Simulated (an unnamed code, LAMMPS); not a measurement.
# Ionic liquid EMIM+ dicyanamide at 450 K (144 atoms): cost and accuracy of settings

One fixed geometry of ionic liquid EMIM+ dicyanamide at 450 K (144 atoms) is solved on a ladder of settings. A setting counts as converged where the r.m.s. difference of forces stays under 1 % of the r.m.s. force.

Calculated with the unnamed code; Kohn-Sham DFT, PBE+D4, PAW (set soft_2), plane waves.

This is a report of a sequence of runs, with most program output left out.

**1. Set-up**

The cell holds 144 atoms: 48 C, 30 N and 66 H. Cell: a = 11.705 Å, b = 11.705 Å, c = 11.705 Å, α = 90.0°, β = 90.0°, γ = 90.0°. 6 EMIM+, 6 dicyanamide placed at random, at 1.1 g/cm³; overlaps pushed apart, then 10 ps at 700 K with MMFF94 bonds, angles, torsions, charges and radii (Halgren, J. Comput. Chem. 17, 490 (1996)) in harmonic and 12-6 forms; charges of ions scaled by 0.8. Snapshot after 30 ps at 450 K and fixed volume.

Limits known from the start: The network of contacts between molecules at the start is that of the classical potential that made the cell, and needn't be the one that DFT or experiment would give. The density was typed from a rule of thumb and may lie off the real one at this temperature. Only the Γ point is sampled in the main run, in a cell whose shortest periodic width is 12 Å.

**2. The classical run that made the cell**

A classical potential makes the cell.

This step: classical MD, MMFF94 bonds, angles, torsions, charges and radii (Halgren, J. Comput. Chem. 17, 490 (1996)) in harmonic and 12-6 forms; charges of ions scaled by 0.8 (LAMMPS 22 Jul 2025 - Update 4).

Contents of in.lmp:

```
# ionic liquid EMIM+ dicyanamide
units real
atom_style full
boundary p p p
bond_style harmonic
angle_style harmonic
dihedral_style opls
improper_style harmonic
special_bonds lj 0 0 0.5 coul 0 0 0.75
read_data data.lmp
neigh_modify delay 0 every 1 check yes one 4000
comm_modify cutoff 12.0
timestep 0.5
thermo_style custom step time temp pe press density
thermo_modify norm yes
# push overlapping molecules apart
pair_style soft 2.6
pair_coeff * * 0.0
variable a equal ramp(1,60)
fix ad all adapt 1 pair soft a * * v_a
velocity all create 700 559397 mom yes dist gaussian
fix lim all nve/limit 0.03
fix lan all langevin 700 700 50 559398 zero yes
thermo 1000
run 3000 post no
unfix ad
pair_style lj/cut/coul/long 9.0
pair_modify mix arithmetic tail yes
pair_coeff 1 1 0.0678 3.3680   # C
pair_coeff 2 2 0.0721 3.1460   # N
pair_coeff 3 3 0.0678 3.5860   # C
pair_coeff 4 4 0.0678 3.3270   # C
pair_coeff 5 5 0.0216 2.5400   # H
pair_coeff 6 6 0.0721 3.3270   # N
# [... 20 lines left out ...]
compute msd all msd com yes
thermo 7500
fix md all nvt temp 450 450 100
run 30000 post no
print "== T450: mean square displacement over the hold $(c_msd[4]:%.2f) A^2"
unfix md
uncompute msd
write_dump all custom T450.dump id type xs ys zs modify sort id
```

On the command line:

```sh
> lmp -in in.lmp -log none -nocite
```

The input also reads data.lmp (atoms, bonds and types; not printed here).

**3. Plane-wave single point**

This run is the reference for what follows, at a cutoff of 420 eV.

Contents of input.yaml:

```yaml
crystal:
  lattice:
    - [11.70491, 0.0, 0.0]
    - [0.0, 11.70491, 0.0]
    - [0.0, 0.0, 11.70491]
  atoms:
    - { symbol: C, position: [0.43321, 0.99343, 0.62751] }
    - { symbol: C, position: [0.42243, 0.94357, 0.74513] }
    - { symbol: "N", position: [0.31085, 0.90977, 0.77315] }
    - { symbol: C, position: [0.28118, 0.80578, 0.80946] }
    - { symbol: C, position: [0.16908, 0.8116, 0.81583] }
    - { symbol: "N", position: [0.12456, 0.91815, 0.78965] }
    - { symbol: C, position: [0.00504, 0.95716, 0.80625] }
    - { symbol: C, position: [0.21822, 0.97856, 0.77322] }
    - { symbol: H, position: [0.52677, 0.01571, 0.61246] }
    - { symbol: H, position: [0.40251, 0.93812, 0.56587] }
    - { symbol: H, position: [0.39317, 0.07938, 0.61869] }
    - { symbol: H, position: [0.45184, 0.0006, 0.81462] }
    - { symbol: H, position: [0.47097, 0.86974, 0.74549] }
    - { symbol: H, position: [0.34305, 0.74007, 0.82062] }
    - { symbol: H, position: [0.11252, 0.74364, 0.84094] }
    - { symbol: H, position: [0.975, 0.02218, 0.74064] }
    - { symbol: H, position: [0.95526, 0.88038, 0.79878] }
    - { symbol: H, position: [0.98381, 0.98589, 0.88529] }
    - { symbol: H, position: [0.21381, 0.06189, 0.75089] }
    - { symbol: C, position: [0.6049, 0.69342, 0.09686] }
    - { symbol: C, position: [0.52357, 0.7684, 0.03908] }
    - { symbol: "N", position: [0.48852, 0.86102, 0.10797] }
    - { symbol: C, position: [0.37852, 0.86206, 0.16353] }
    - { symbol: C, position: [0.37983, 0.96057, 0.23654] }
    - { symbol: "N", position: [0.48619, 0.01039, 0.22577] }
    - { symbol: C, position: [0.54567, 0.08267, 0.29788] }
    - { symbol: C, position: [0.5432, 0.95901, 0.13994] }
    - { symbol: H, position: [0.6341, 0.62555, 0.05306] }
    - { symbol: H, position: [0.68225, 0.74369, 0.11864] }
    - { symbol: H, position: [0.56618, 0.65774, 0.17314] }
    - { symbol: H, position: [0.45269, 0.72049, 0.00832] }
    - { symbol: H, position: [0.57058, 0.79765, 0.96377] }
    [... 106 atom lines left out ...]
    - { symbol: "N", position: [0.16374, 0.07486, 0.56048] }
    - { symbol: "N", position: [0.26571, 0.54551, 0.95971] }
    - { symbol: C, position: [0.30204, 0.51978, 0.04825] }
    - { symbol: "N", position: [0.34358, 0.45968, 0.15198] }
    - { symbol: C, position: [0.46628, 0.42979, 0.14103] }
    - { symbol: "N", position: [0.56108, 0.4185, 0.11614] }
kpoints:
  mp_grid: { grid: [1, 1, 1] }
hamiltonian:
  xc: pbe
  dispersion: d4
scf:
  occupations: { method: fixed }
output:
  forces: true
  stress: true
  populations: intrinsic
  dos:
    method: { smearing: { sigma: 0.08 } }
    de: 0.1
    projected: { site_lists: { C: [C], H: [H], "N": ["N"] } }
  eigenvalues: true
  write_density: true
  write_potential: true
  volumetric_format: npy
```

On the command line:

```sh
> dft run input.yaml --threads 4 --pin off --max-ram 8192MiB --backend cpu --events-out ev --progress --plain --runs-dir out
```

Wall time 11 s (4 threads of Intel Xeon 6975P-C (Granite Rapids), shared host); peak memory 1.9 GiB.

The program notes that the exchange-correlation potential is rough where the density is thin.

Numbers from this run:

| Property | Result |
| --- | --- |
| free energy | -24603.3610 eV |
| free energy per atom | -170.8567 eV/atom |
| SCF cycles | 11 |
| pressure | 1.166 GPa |
| r.m.s. force component | 1.848 eV/Å |
| longest force | 10 eV/Å |
| Fermi energy | 0.5263 eV |
| gap (highest filled to lowest empty level) | 2.375 eV |

The r.m.s. force component of 1.8 eV/Å and the pressure of 1.2 GPa set the scale for the differences below.

**4. Cutoff 300 eV**

The basis is cut, and this run measures the price in accuracy. It goes from 420 to 300 eV.

input.yaml, the sections that differ from step 3:

```yaml
output:
  forces: true
  stress: true
  populations: true
  dos:
    method: { smearing: { sigma: 0.15 } }
    de: 0.1
    projected: { site_lists: { C: [C], H: [H], "N": ["N"] } }
  eigenvalues: true
basis:
  ecutwfc: "300 eV"
# crystal, kpoints, hamiltonian, scf: as in step 3
```

The job ended after 8.3 s (4 threads; peak memory 1.4 GiB; 31 s of CPU time).

The program notes that the cutoff lies under the one recommended for these potentials.

Forces differ from the reference by 73 meV/Å r.m.s., 3.9 % of their size, over a tolerance of 1 %; the energy by +117 meV/atom, the pressure by +0.82 GPa and the gap by +0.0081 eV. The setting is coarser than the default on purpose.

**5. Support functions medium**

The cell is solved in localised support functions.

This step: Kohn-Sham DFT, PBE+D4, PAW (set soft_2), localised support functions (medium) (unnamed code).

Edit input.yaml of step 4 so:

```diff
@@ -14,2 +14,4 @@
   occupations: { method: fixed }
+  eigensolver: { kind: { support_functions: { accuracy: medium } } }
+  max_iter: 150
 output:
@@ -23,3 +25 @@
   eigenvalues: true
-basis:
-  ecutwfc: "300 eV"
```

Run time: 76 s. Hardware: 4 threads; peak memory 2.5 GiB; 4.8 min of CPU time.

The program notes that the band table was not solved further than the SCF left it and it switched symmetry off.

Keys that differ from the reference: support_functions.accuracy = "medium" and scf.max_iter = 150.

Forces differ from the reference by 6.0 meV/Å r.m.s., 0.32 % of their size, within a tolerance of 1 %; the energy by -3.8 meV/atom and the pressure by -0.033 GPa. It took 76 s and 15 cycles; the reference's time can't be set against it, since the two runs asked for unlike analyses.

**6. Functional PBE0+D4**

PBE0 mixes in a quarter of exact exchange at all ranges. Besides, the parameters of the dispersion term change with the functional.

This step: Kohn-Sham DFT, PBE0+D4, PAW (set soft_2), plane waves (unnamed code).

Edit input.yaml of step 5 so:

```diff
@@ -10,3 +10,3 @@
 hamiltonian:
-  xc: pbe
+  xc: pbe0
   dispersion: d4
@@ -14,4 +14,2 @@
   occupations: { method: fixed }
-  eigensolver: { kind: { support_functions: { accuracy: medium } } }
-  max_iter: 150
 output:
```

Run time: 2.7 min. Hardware: 4 threads; peak memory 4.7 GiB; 10 min of CPU time.

The program notes that the exchange threshold is loose for the stress and the SCF threshold is loose for the stress.

Forces differ from the reference by 389 meV/Å r.m.s., 21 % of their size; the pressure by -2.9 GPa and the gap by +2.1 eV. It took 2.7 min and 21 cycles; the reference's time can't be set against it, since the two runs asked for unlike analyses.

**7. Functional RPBE+D4**

This functional strengthens the gradient correction of exchange, which tends to weaken binding against PBE. Besides, the parameters of the dispersion term change with the functional.

This step: Kohn-Sham DFT, RPBE+D4, PAW (set soft_2), plane waves (unnamed code).

Edit input.yaml of step 6 so:

```diff
@@ -10,3 +10,3 @@
 hamiltonian:
-  xc: pbe0
+  xc: rpbe
   dispersion: d4
@@ -19,3 +19,3 @@
   dos:
-    method: { smearing: { sigma: 0.15 } }
+    method: { smearing: { sigma: 0.08 } }
     de: 0.1
```

Run time: 11 s. Hardware: 4 threads; peak memory 1.9 GiB; 41 s of CPU time.

The program notes that the dispersion model switches parameters near this geometry.

Forces differ from the reference by 118 meV/Å r.m.s., 6.4 % of their size; the pressure by +0.73 GPa and the gap by -0.019 eV. The program warns that the dispersion model switches parameters near this geometry, so part of the change in forces and pressure may be an artefact.

**8. Own harder PAW set (870 eV)**

The potentials are swapped, which tests an error that a higher cutoff doesn't remove. Both sets freeze the same number of core electrons. Besides, the cutoff goes from 420 to 870 eV.

This step: Kohn-Sham DFT, PBE+D4, PAW (dft set), plane waves (unnamed code).

Edit input.yaml of step 7 so:

```diff
@@ -10,4 +10,5 @@
 hamiltonian:
-  xc: rpbe
+  xc: pbe
   dispersion: d4
+  pseudopotentials: { kind: paw, source: dft }
 scf:
@@ -17,3 +18,3 @@
   stress: true
-  populations: true
+  populations: intrinsic
   dos:
```

Run time: 33 s. Hardware: 4 threads; peak memory 5 GiB; 2.1 min of CPU time.

Keys that differ from the reference: hamiltonian.pseudopotentials.kind = "paw" and hamiltonian.pseudopotentials.source = "dft".

Forces differ from the reference by 10 meV/Å r.m.s., 0.55 % of their size. It took 33 s and 14 cycles; the reference's time can't be set against it, since the two runs asked for unlike analyses.

**9. Dispersion off**

The dispersion term is taken out, to show its share in the forces. Such a term doesn't depend on the density, so the levels stay.

This step: Kohn-Sham DFT, PBE, PAW (set soft_2), plane waves (unnamed code).

input.yaml, the sections that differ from step 8:

```yaml
hamiltonian:
  xc: pbe
output:
  forces: true
  stress: true
  populations: true
  dos:
    method: { smearing: { sigma: 0.15 } }
    de: 0.1
    projected: { site_lists: { C: [C], H: [H], "N": ["N"] } }
  eigenvalues: true
# crystal, kpoints, scf: as in step 8
```

Wall time 9.3 s (4 threads); peak memory 1.9 GiB.

Forces differ from the reference by 26 meV/Å r.m.s., 1.4 % of their size; the pressure by +0.79 GPa.

**10. K-mesh 2×2×2**

Large cells are often run on few k-points; this run checks whether the reference had enough.

This step: Kohn-Sham DFT, PBE+D4, PAW (set soft_2), plane waves (unnamed code).

Edit input.yaml of step 9 so:

```diff
@@ -8,5 +8,6 @@
 kpoints:
-  mp_grid: { grid: [1, 1, 1] }
+  mp_grid: { grid: [2, 2, 2] }
 hamiltonian:
   xc: pbe
+  dispersion: d4
 scf:
```

The job ended after 90 s (4 threads; peak memory 6.6 GiB; 5.4 min of CPU time).

The program notes that it cut back its work space to fit the memory limit.

Forces differ from the reference by 1.9 meV/Å r.m.s., 0.10 % of their size, well within a tolerance of 1 %. It took 90 s and 11 cycles; the reference's time can't be set against it, since the two runs asked for unlike analyses.

**11. Support functions low**

This step: Kohn-Sham DFT, PBE+D4, PAW (set soft_2), localised support functions (low) (unnamed code).

input.yaml, the sections that differ from step 10:

```yaml
kpoints:
  mp_grid: { grid: [1, 1, 1] }
scf:
  occupations: { method: fixed }
  eigensolver: { kind: { support_functions: { accuracy: low } } }
  max_iter: 150
output:
  forces: true
  stress: true
  populations: true
  dos:
    method: { smearing: { sigma: 0.1 } }
    de: 0.1
    projected: { site_lists: { C: [C], H: [H], "N": ["N"] } }
  eigenvalues: true
# crystal, hamiltonian: as in step 10
```

It took 66 s on 4 threads; peak memory 2.5 GiB.

Keys that differ from the reference: support_functions.accuracy = "low" and scf.max_iter = 150.

Forces differ from the reference by 6.0 meV/Å r.m.s., 0.33 % of their size, within a tolerance of 1 %; the energy by -3.8 meV/atom and the pressure by -0.032 GPa. It took 66 s and 13 cycles; the reference's time can't be set against it, since the two runs asked for unlike analyses.

**12. Cost against change**

Each row is set against the plane-wave reference (Kohn-Sham DFT, PBE+D4, PAW (set soft_2), plane waves; r.m.s. force component 1.85 eV/Å). Energies are set beside the reference only for runs with its functional, potentials and electron count. The program adds a Pulay correction for the finite basis to its stress, so pressure follows the cutoff otherwise than in a code without one. Times are for 4 threads of Intel Xeon 6975P-C (Granite Rapids), shared host. The reference's time includes grids, which some other runs skip.

| run | Δ force, r.m.s. (meV/Å) | share of r.m.s. force (%) | Δ energy (meV/atom) | Δ pressure (GPa) | Δ gap (eV) | cycles | time | host memory (GiB) |
| --- | --- | --- | --- | --- | --- | --- | --- | --- |
| reference | - | - | - | - | - | 11 | 11 s | 1.9 |
| cutoff 300 eV | 73.0 | 3.95 | 117 | 0.823 | 0.0081 | 12 | 8.3 s | 1.4 |
| support functions medium | 5.97 | 0.323 | -3.78 | -0.0326 | -7.0e-4 | 15 | 76 s | 2.5 |
| functional PBE0+D4 | 389 | 21.0 | - | -2.89 | 2.14 | 21 | 2.7 min | 4.7 |
| functional RPBE+D4 ‡ | 118 | 6.37 | - | 0.735 | -0.0189 | 11 | 11 s | 1.9 |
| own harder PAW set (870 eV) | 10.2 | 0.552 | - | -0.0032 | 0.0018 | 14 | 33 s | 5.0 |
| dispersion off | 26.1 | 1.41 | - | 0.788 | 0 | 11 | 9.3 s | 1.9 |
| k-mesh 2×2×2 | 1.90 | 0.103 | 0.0338 | -0.0019 | -0.0039 | 11 | 90 s | 6.6 |
| support functions low | 6.04 | 0.327 | -3.78 | -0.0317 | 3.0e-4 | 13 | 66 s | 2.5 |

‡ The program warns that the dispersion model switches parameters near this geometry, so part of these differences may be an artefact.

(Continued in part 2 of 2.)

[Logs are printed without paths, hosts, clocks, repeated set-up lines and the standing remarks that a program may print on its own settings, such as how far it seeks lower states.]

[Hosts, paths, dates, database ids (printed as entryN), source tags and the programs' standing remarks are cut or masked in the printed files.]

[The MMFF94 radii named for the starting cell were scaled by 0.96; in molecules described by MMFF94, hydrogen bound to N, O or S took a small fixed 12-6 site in their place.]
